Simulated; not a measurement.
Computed results, one entry a study. Some values are withheld and marked by numbers in brackets.

```
! title: Angle-resolved view of monolayer T-PtS2, strain +5 %
! method: DFT, PBEsol, plane-wave PAW, scalar-relativistic; PAW set soft_1
! program: unnamed code
! settings of one run: cutoff 420 eV, 12×12×1 k-mesh, Fermi-Dirac occupations, smearing width 0.02 eV, photon energies (21.2, 40.8, 150, 1486.7, 8047.8) eV, gaussian fwhm 0.45 eV, lorentzian fwhm at zero 0.1 eV, sample temperature 300 K, light unpolarised, analyser angle 54.7 deg from the beam (unpolarised) or the polarisation (linear), emission gaussian fwhm 0.3 eV, emission angle 75 deg from the normal, DOS method Gaussian, spectral half width 0.1 eV, supercell matrix ([1, 0, 0], [0, 1, 0], [0, 0, 1]), paw, PAW set soft 1
! cost: 2 runs, 4.7 s in all on 4 threads of Intel Xeon Platinum 8375C at 2.90GHz (Ice Lake), shared host (the runs of this entry)
! notes: Spin–orbit coupling is left out, which matters for the heavy atoms here. The affinity uses the Kohn–Sham gap, which is too small, so the true affinity is lower and the true ionisation potential usually higher.
! ionisation potential: 6.20 eV
! electron affinity (Kohn–Sham): [1]
CELL_PARAMETERS angstrom
3.72036 0.00000 0.00000
-1.86018 3.22193 0.00000
0.00000 0.00000 17.28762
ATOMIC_POSITIONS crystal
S 0.33333 0.66667 0.56411
Pt 0.00000 0.00000 0.50000
S 0.66667 0.33333 0.43589
```

```
! title: Angle-resolved view of monolayer T-SnS2, strain -3 %
! method: DFT, PBEsol, plane-wave PAW, scalar-relativistic; PAW set soft_1
! program: unnamed code
! settings of one run: cutoff 420 eV, 12×12×1 k-mesh, Fermi-Dirac occupations, smearing width 0.02 eV, photon energies (21.2, 40.8, 1486.7, 2984.3, 5950) eV, gaussian fwhm 0.2 eV, lorentzian fwhm at zero 0.05 eV, sample temperature 20 K, light unpolarised, analyser angle 90 deg from the beam (unpolarised) or the polarisation (linear), emission gaussian fwhm 0.3 eV, emission angle 75 deg from the normal, DOS method Gaussian, spectral half width 0.05 eV, supercell matrix ([1, 0, 0], [0, 1, 0], [0, 0, 1]), primitive lattice ([3.52983, 0.0, 0.0], [-1.764915, 3.056922, 0.0], [0.0, 0.0, 17.934]) Å, paw, PAW set soft 1
! cost: 2 runs, 4 s in all on 4 threads of Intel Xeon Platinum 8375C at 2.90GHz (Ice Lake), shared host (the runs of this entry)
! notes: At 1486.7 eV the valence spectrum has its highest listed peaks within 13 eV at 0.9 eV (S 3p), 2.7 eV (S 3p), 11.3 eV (S 3s) and 12.0 eV (S 3s), and the deeper Sn 4d line at 20.9 eV is higher still (without the spin–orbit splitting that a measurement shows). Spin–orbit coupling is left out, which matters for the heavy atoms here. The affinity uses the Kohn–Sham gap, which is too small, so the true affinity is lower and the true ionisation potential usually higher.
! ionisation potential: [2]
! electron affinity (Kohn–Sham): 5.03 eV
CELL_PARAMETERS angstrom
3.52983 0.00000 0.00000
-1.76491 3.05692 0.00000
0.00000 0.00000 17.93400
ATOMIC_POSITIONS crystal
S 0.33333 0.66667 0.58417
Sn 0.00000 0.00000 0.50000
S 0.66667 0.33333 0.41583
```

```
! title: Monolayer T-SnS2, strain -1 %: surface electronic structure
! method: DFT, PBEsol, plane-wave PAW, scalar-relativistic; PAW set soft_1
! program: unnamed code
! settings of one run: cutoff 420 eV, 12×12×1 k-mesh, Fermi-Dirac occupations, smearing width 0.02 eV, photon energies (21.2, 40.8, 1486.7, 2984.3, 8047.8) eV, gaussian fwhm 0.6 eV, lorentzian fwhm at zero 0.1 eV, lorentzian slope 0.03 eV per eV, sample temperature 20 K, light unpolarised, analyser angle 54.7 deg from the beam (unpolarised) or the polarisation (linear), emission gaussian fwhm 0.3 eV, emission angle 60 deg from the normal, DOS method Gaussian, spectral half width 0.1 eV, supercell matrix ([1, 0, 0], [0, 1, 0], [0, 0, 1]), primitive lattice ([3.60261, 0.0, 0.0], [-1.801305, 3.119952, 0.0], [0.0, 0.0, 17.934]) Å, paw, PAW set soft 1
! cost: 2 runs, 4.1 s in all on 4 threads of Intel Xeon Platinum 8375C at 2.90GHz (Ice Lake), shared host (the runs of this entry)
! notes: At 1486.7 eV the valence spectrum has its highest listed peaks within 13 eV at 0.6 eV (S 3p), 2.3 eV (S 3p), 4.0 eV (mixed, S 3p leading), 6.7 eV (Sn 5s) and 11.3 eV (S 3s), and the deeper Sn 4d line at 20.7 eV is higher still (without the spin–orbit splitting that a measurement shows). Spin–orbit coupling is left out, which matters for the heavy atoms here. The affinity uses the Kohn–Sham gap, which is too small, so the true affinity is lower and the true ionisation potential usually higher.
! ionisation potential: 6.67 eV
! electron affinity (Kohn–Sham): 5.16 eV
CELL_PARAMETERS angstrom
3.60261 0.00000 0.00000
-1.80130 3.11995 0.00000
0.00000 0.00000 17.93400
ATOMIC_POSITIONS crystal
S 0.33333 0.66667 0.58283
Sn 0.00000 0.00000 0.50000
S 0.66667 0.33333 0.41717
```

Q: Give the missing entries.

[1] electron affinity (Kohn–Sham) (PtS2): 4.84 eV. The valence top of monolayer T-PtS2, strain +5 % lies 6.20 eV below the vacuum and the lowest empty level 4.84 eV.
[2] ionisation potential (SnS2): 6.47 eV. The valence top of monolayer T-SnS2, strain -3 % lies 6.47 eV below the vacuum and the lowest empty level 5.03 eV.

[Logs are printed without paths, hosts, clocks, repeated set-up lines and the standing remarks that a program may print on its own settings, such as how far it seeks lower states.]

[Hosts, paths, dates, database ids (printed as entryN), source tags and the programs' standing remarks are cut or masked in the printed files.]

[Maps of the electrostatic potential energy from the program leave out the sawtooth potential of an applied field or a dipole correction, so their vacuum need not be flat; work functions include it.]
